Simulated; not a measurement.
# Li_i (void) in SiC (F-43m), charge +1, part 2 of 2

Wanted: the geometry of Li_i (void) at charge +1 in SiC (F-43m), and the states that it brings. We take a cell of 54 host atoms with 1 Li put in.

Plane-wave PAW DFT, r2SCAN; relaxation and single points of a defect supercell at fixed charge in a uniform background.

So far: Starting point; Geometry, r2SCAN.

## 3. Levels and charges at this geometry

Level of this step: plane-wave PAW DFT, r2SCAN; single point of a charged defect supercell on the structure relaxed with r2SCAN; PAW set soft_1.

This run also reports how far each state near the gap is spread.

qp1.point/input.yaml reads:

```yaml
crystal:
  checkpoint: "../qp1.relax.run"
  host: checkpoint
total_charge: 1
basis:
  ecutwfc: 500
  xc_grid: 2
hamiltonian:
  xc: r2scan
  pseudopotentials: { kind: paw, paw: { folder: soft_1 } }
kpoints:
  mp_grid: { grid: [2, 2, 2], shift: [0.5, 0.5, 0.5] }
scf:
  occupations: { method: fixed }
  max_iter: 60
output:
  forces: true
  eigenvalues: true
  charged_corrections:
    epsilon: 7.06
    static_epsilon: 10.43
    defect_position: [0.25, 0.25, 0.916667]
  eigenstates: { localisation: true }
  populations: true
  band_densities: [{ bands: [v1, v1] }, { bands: [c1, c1] }]
  write_density: true
  write_potential: true
  volumetric_format: npy
checkpoint:
  read: "../qp1.relax.run"
  write: "../qp1.point.run"
  compress: false
  write_wavefunctions: false
  write_every: 100000
```

Started as:

```sh
> dft run input.yaml --threads 4 --pin off --max-ram 7536MiB --backend cpu --events-out ev --progress --plain --runs-dir out
```

Numbers of over 12 decimals in the logs are rounded to 6 here.

Log:

```text
[...]
crystal.checkpoint: the structure is that of <dir>, a `relax` run, at its step 4: its result, under r2scan at a charge of 1 e; 55 atoms read, 0 with a starting moment; crystal.structure_sha256 for this input is
[...]
Crystal: 55 atoms, lattice volume = 558.142 Å³
Basis set: ecut = 500 eV, 14163 PW (Γ), exchange–correlation on 144×144×144 points (8 copies of the dense FFT grid, shifted against one another)
Bands: 164, of which v1, the nominal top of the filled ones, is band 109 counted from 1 (108 counted from 0)
Symmetry: 1 space group operations
[...]
k-points: 4 of 8 (time reversal used)
[...]
SCF iter   1: F=—  HF=-24279.153510 eV  |F-HF|=—  |Δ(HF+E_count)|=         —  Δρ=5.36e-7  dr2=1.43e-9  dr2_τ=6.46e-11  ethr=2.07e-12  ⟨swp⟩=3.0  Hψ=1535  notcnv=0
[...]
SCF iter   2: F=-24279.153510 eV  HF=-24279.153510 eV  |F-HF|=2.95e-10  |Δ(HF+E_count)|=  4.62e-10  Δρ=3.32e-7  dr2=5.39e-10  dr2_τ=1.02e-11  ethr=1.00e-12  ⟨swp⟩=6.8  Hψ=2779  notcnv=0
SCF 1 converged in 2 iterations: F = -24279.153510 eV  dr2 = 5.39e-10
[...]
SCF converged after 2 iterations
Free energy (F): -24279.153510 eV
[...]
Internal energy: -24279.153510 eV  (E = F + TS)
E sigma→0 (E₀):  -24279.153510 eV
Fermi energy:    9.377550 eV
[...]
--- Forces (eV/Å), atoms counted from 1 ---
  atom   1  Si    -0.00070876     0.00140215    -0.00253887
  atom   2  C      0.00091218    -0.00107621     0.00095983
  [... 4 atoms left out ...]
  atom   7  Si     0.00115542    -0.00451359    -0.00075101
  atom   8  C      0.00001584    -0.00078430    -0.00194873
  [... 10 atoms left out ...]
  atom  19  Si    -0.00115029     0.00604325    -0.00274256
  atom  20  C     -0.00118779    -0.00264599    -0.00022986
  [... 3 atoms left out ...]
  atom  24  C     -0.00039982    -0.00064053     0.00174168
  atom  25  Si     0.00227126     0.00353418     0.00093219
  [... 3 atoms left out ...]
  atom  29  Si    -0.00100330    -0.00622781     0.00099155
  atom  30  C     -0.00193560    -0.00198122     0.00191897
  [... 24 atoms left out ...]
  atom  55  Li     0.00075668    -0.00269696    -0.00125065
  max |Σ_I F_I| component: 6.77e-3 eV/Å
--- Charged-cell corrections in eV (Makov–Payne, q = +1.000 e, ε = 7.060 of the electrons, 10.430 with the ions) ---
[...]
E_corr1          = +0.357746  (monopole, q²α_M/2εL)
  F Makov-Payne    = n/a  (the rows are of the electrons' constant alone; dft place-levels tells what screens the charge)
[...]
--- Band table (eV) ---
[...]
[... further k-points left out ...]
--- Löwdin populations: 55 sites ---
  site symbol       q [e]
     0     Si      2.9423
     1      C      4.9657
  [... 4 atoms left out ...]
     6     Si      3.0325
     7      C      4.9658
  [... 10 atoms left out ...]
    18     Si      3.0324
    19      C      4.9659
  [... 3 atoms left out ...]
    23      C      4.9657
    24     Si      3.0327
  [... 3 atoms left out ...]
    28     Si      3.0325
    29      C      4.9659
  [... 24 atoms left out ...]
    54     Li      2.1249
  spilling = 0.010095 (of n_electrons = 218.000000)
--- Band densities, each state counted as filled ---
  window                                       electrons  max residual (eV)  cut levels
  bands: [v1, v1]                               2.000000             2.4e-9           1
  bands: [c1, c1]                               2.000000             7.4e-6           1
```

Wall time 27 s (4 threads of Arm Neoverse V1, shared host); peak memory 2.4 GiB.

From eigenstates.tsv, first k-point; energies on the run's zero. The participation number counts the atoms that a state is spread over, of 55; bands count from 0.

| spin | band | energy (eV) | occupation | participation | largest share on | share |
| --- | --- | --- | --- | --- | --- | --- |
| both | 103 | 8.633 | 2.00 | 36.8 | C38 | 0.04 |
| both | 104 | 8.736 | 2.00 | 38.6 | C6 | 0.05 |
| both | 105 | 8.841 | 2.00 | 42.0 | C6 | 0.04 |
| both | 106 | 8.842 | 2.00 | 42.0 | C6 | 0.04 |
| both | 107 | 9.377 | 2.00 | 39.2 | C42 | 0.04 |
| both | 108 | 9.378 | 2.00 | 39.2 | C18 | 0.04 |
| both | 109 | 12.221 | 0.00 | 49.7 | Si7 | 0.03 |
| both | 110 | 12.221 | 0.00 | 49.7 | Si19 | 0.03 |
| both | 111 | 12.479 | 0.00 | 48.9 | Si27 | 0.03 |
| both | 112 | 12.986 | 0.00 | 48.1 | Si19 | 0.04 |
| both | 113 | 12.986 | 0.00 | 48.1 | Si7 | 0.04 |

Under r2SCAN at the first k-point of a 2×2×2 shifted mesh, the highest filled state is spread over 39 of 55 atoms, and the lowest empty one, 2.84 eV above it, is spread over 50 of 55 atoms.

Valence electrons by atom (Löwdin), nearest atoms first, with the excess over far atoms of the same element, which can also hold differences between inequivalent host sites (the log counts sites from 0):

| atom | distance from the centre (Å) | electrons | excess |
| --- | --- | --- | --- |
| Li55 | 0.01 | 2.125 | - |
| Si19 | 2.02 | 3.032 | 0.106 |
| Si25 | 2.02 | 3.033 | 0.106 |
| Si7 | 2.02 | 3.033 | 0.106 |
| Si29 | 2.03 | 3.032 | 0.106 |
| C20 | 2.15 | 4.966 | 0.002 |
| C2 | 2.16 | 4.966 | 0.002 |
| C8 | 2.16 | 4.966 | 0.002 |

Smooth density of the highest filled band in the ac plane at fractional y = 0.250, through the centre, with atoms of Li within 0.45 Å of it.

Ten steps, logarithmic in the rise over the least value, from '_' (0.01 × 1e-3 Å⁻³) to '@' (8.59 × 1e-3 Å⁻³), each cell a mean:
```
**####++====----++####**++--....--**####**==::..::==
--==++====----..--==++++==::..__..--==++==--::____..
::--==++==::..========++==--..__..::--==++==::____..
----++**++==--========++++++--::------==++++==::::--
++--==++**++====++++==++****++==++++==--++**++====++
%%**====++++==++##**==--++++++++##%%##==--++++==++##
@@@@##==--====**%%%%##==--====++%%@@@@##==--====**%%
@@@@%%**--::::++##@@%%**==----==**@@@@@@**==----==##
##%%##**--....::++####**==--::..==##%%%%**==::..::++
==++++==--..____::==++++--::..__..==++**++--::____::
--==++==--::__....::------::____..::====++==::____..
--==++++++==::::--::--====--::::::----++++++==::::--
++--==++**++====++==::--====----++++==--++**++====++
%%**====++++==**####++::--======**##**==--++++++++##
@@@@##==--====**%%@@##++------==##@@%%##==--====**%%
@@@@%%**------++%%@@@@##==::::--**%%@@%%**==----==##
##%%%%**==::..--++##%%##++--....==**%%##**==::..::++
==++**++--..____::==++++==::____..--++++++--..____::
--==++++--::__..::--====--::____..::--====--..____..
--==++**++==::--------====--::::::::----====--::::--
==--==++**++====++==::--====----++++--::======--==++
##++--==++++==**####==::--====++**##**==::------++##
%%%%++========**%%%%##++------++##@@%%##==::----++%%
%%%%##++====--++##@@%%##==--::--**%%@@%%**--::::==##
```
Columns run along a (9.2 Å), rows up along c (9.2 Å). Atoms in or near the plane, at fractional coordinates: Li at (0.25, 0.92).

Smooth density of the lowest empty band in the ac plane at fractional y = 0.250, through the centre, with atoms of Li within 0.45 Å of it.

Values in units of 1e-2 Å⁻³, 13 rows by 16 columns, each cell a mean:
```
0.6 0.3 0.3 0.2 0.3 0.3 0.3 0.8 1.1 1.1 0.9 0.4 0.4 0.8 1.1 1.1
0.6 0.2 0.2 0.2 0.2 0.1 0.1 0.2 0.7 1.0 0.8 0.4 0.1 0.4 0.9 1.0
0.5 0.1 0.1 0.2 0.3 0.3 0.1 0.0 0.1 0.5 0.6 0.3 0.0 0.1 0.3 0.7
0.2 0.2 0.3 0.3 0.4 0.2 0.2 0.3 0.3 0.4 0.3 0.1 0.2 0.2 0.3 0.4
0.4 0.4 0.8 0.9 1.0 0.7 0.3 0.8 1.0 1.0 0.8 0.3 0.5 0.7 0.8 0.8
0.5 0.2 0.5 0.9 1.1 0.9 0.4 0.6 1.1 1.2 0.9 0.4 0.2 0.6 0.8 0.9
0.5 0.1 0.1 0.4 0.7 0.6 0.2 0.1 0.4 0.8 0.8 0.3 0.1 0.1 0.5 0.7
0.3 0.1 0.1 0.2 0.3 0.3 0.1 0.1 0.2 0.3 0.4 0.2 0.1 0.1 0.2 0.4
0.3 0.3 0.6 0.7 0.7 0.4 0.3 0.6 0.7 0.7 0.6 0.2 0.5 0.7 0.7 0.7
0.6 0.3 0.6 1.0 1.1 0.8 0.3 0.6 0.9 1.0 0.9 0.4 0.4 0.9 1.2 1.1
0.6 0.1 0.2 0.6 1.1 0.9 0.3 0.1 0.5 0.8 0.8 0.4 0.1 0.4 1.0 1.1
0.4 0.1 0.0 0.2 0.5 0.6 0.2 0.1 0.1 0.4 0.6 0.3 0.1 0.1 0.4 0.7
0.2 0.2 0.2 0.1 0.3 0.3 0.2 0.6 0.6 0.6 0.4 0.1 0.3 0.5 0.7 0.6
```
Columns run along a (9.2 Å), rows up along c (9.2 Å). Atoms in or near the plane, at fractional coordinates: Li at (0.25, 0.92).

Valence density in the ac plane at fractional y = 0.250, through the centre, with atoms of Li within 0.45 Å of it. It is the smooth field of the valence electrons, not physical close to the nuclei.

Values in e/Å³, 13 rows by 16 columns, each cell a mean:
```
0.3 0.4 0.2 2.5 2.6 0.3 0.4 0.2 0.1 0.1 0.2 0.3 0.3 0.1 0.1 0.1
0.1 0.2 0.2 1.0 3.1 0.4 0.2 0.2 0.1 0.1 0.1 0.1 0.2 0.1 0.1 0.1
0.2 0.2 0.2 0.2 0.2 0.3 0.2 0.2 0.2 0.2 0.2 0.2 0.2 0.2 0.2 0.2
0.5 0.3 0.2 0.2 0.3 0.5 0.4 0.2 0.1 0.2 0.4 0.5 0.3 0.1 0.2 0.4
0.4 0.4 0.2 0.1 0.2 0.3 0.4 0.3 0.1 0.1 0.3 0.4 0.3 0.1 0.1 0.2
0.2 0.2 0.2 0.1 0.1 0.1 0.2 0.2 0.1 0.1 0.1 0.2 0.2 0.1 0.1 0.1
0.2 0.2 0.2 0.1 0.2 0.2 0.2 0.2 0.1 0.2 0.2 0.2 0.2 0.1 0.1 0.2
0.4 0.3 0.2 0.2 0.3 0.4 0.3 0.2 0.2 0.2 0.4 0.4 0.2 0.2 0.2 0.4
0.5 0.4 0.2 0.1 0.2 0.4 0.5 0.3 0.1 0.1 0.3 0.5 0.3 0.1 0.1 0.3
0.2 0.3 0.2 0.1 0.1 0.2 0.3 0.2 0.1 0.1 0.1 0.2 0.3 0.1 0.1 0.1
0.1 0.2 0.2 0.1 0.1 0.1 0.2 0.2 0.1 0.1 0.1 0.1 0.2 0.1 0.1 0.1
0.3 0.2 0.2 0.2 0.3 0.3 0.3 0.2 0.2 0.2 0.3 0.3 0.2 0.2 0.2 0.3
0.5 0.4 0.2 0.2 0.3 0.5 0.5 0.3 0.1 0.2 0.4 0.5 0.3 0.1 0.2 0.3
```
Columns run along a (9.2 Å), rows up along c (9.2 Å). Atoms in or near the plane, at fractional coordinates: Li at (0.25, 0.92).

From the caveats of place-levels on the r2SCAN run of this state at a 2×2×2 shifted mesh, each cut to its opening words:

- charge +1: it parts from the run at its places by a charge that spreads by about 3.2 Å along one vector (1.3 Å or more is wide), by its potential at epsilon 7.06, taken [...]
- charge +1: its alignment with the host at atomic sites is doubtful: the mean over the far sites moves by -0.1273 eV from their farther parts to their nearer, more than [...]

## 4. Summary of results

| Quantity | Value |
| --- | --- |
| charge | +1 |
| total moment | none, the run has no spin polarisation |
| energy gained in the first finished relaxation of this state as set up | 3.52 eV, from the start as set up |
| largest displacement from the places given at the start | 0.14 Å |
| neighbours of Li55 | Si 2.02, Si 2.02, Si 2.02, Si 2.02, C 2.16, C 2.16, C 2.16, C 2.16, C 2.16, C 2.16 Å |
| highest filled state at the first k-point | spread over 39 of 55 atoms |
| lowest empty state at the first k-point | 2.84 eV above it, spread over 50 of 55 atoms |

What this shows: At charge +1 the cell relaxes by 3.52 eV from its start (a figure that depends in part on that start) in its first finished relaxation; after the last one (r2SCAN) atoms stand up to 0.14 Å from the places given at the start; at the first k-point the highest filled state is spread over 39 of 55 atoms and the lowest empty one lies 2.84 eV above it. place-levels (r2SCAN) holds charge +1 at 0 μB, and puts (+1/0) at 1.76 eV (with band filling) above the valence top, with a gap of 1.71 eV. The energy fell by 3.521 eV from the randomly displaced start; against the sites as typed, Si25 ends farthest off, by 0.14 Å, once the mean shift is taken out. Against a neutral run at the same places, place-levels reads the difference in charge as wide (3.18 Å where it is widest against the cell, wide from 1.31 Å); the carrier so read can be that of either run. Keep in mind: r2SCAN makes the gap too small and tends to spread out bound carriers.

[Logs are printed without paths, hosts, clocks, repeated set-up lines and the standing remarks that a program may print on its own settings, such as how far it seeks lower states.]

[Hosts, paths, dates, database ids (printed as entryN), source tags and the programs' standing remarks are cut or masked in the printed files.]

[A defect's name tells the site on which it was built; relaxed atoms can leave that site.]

[For some hosts the program warned that the k-mesh of the response run may be too coarse for force constants and the static dielectric constant; such warnings are not shown here.]
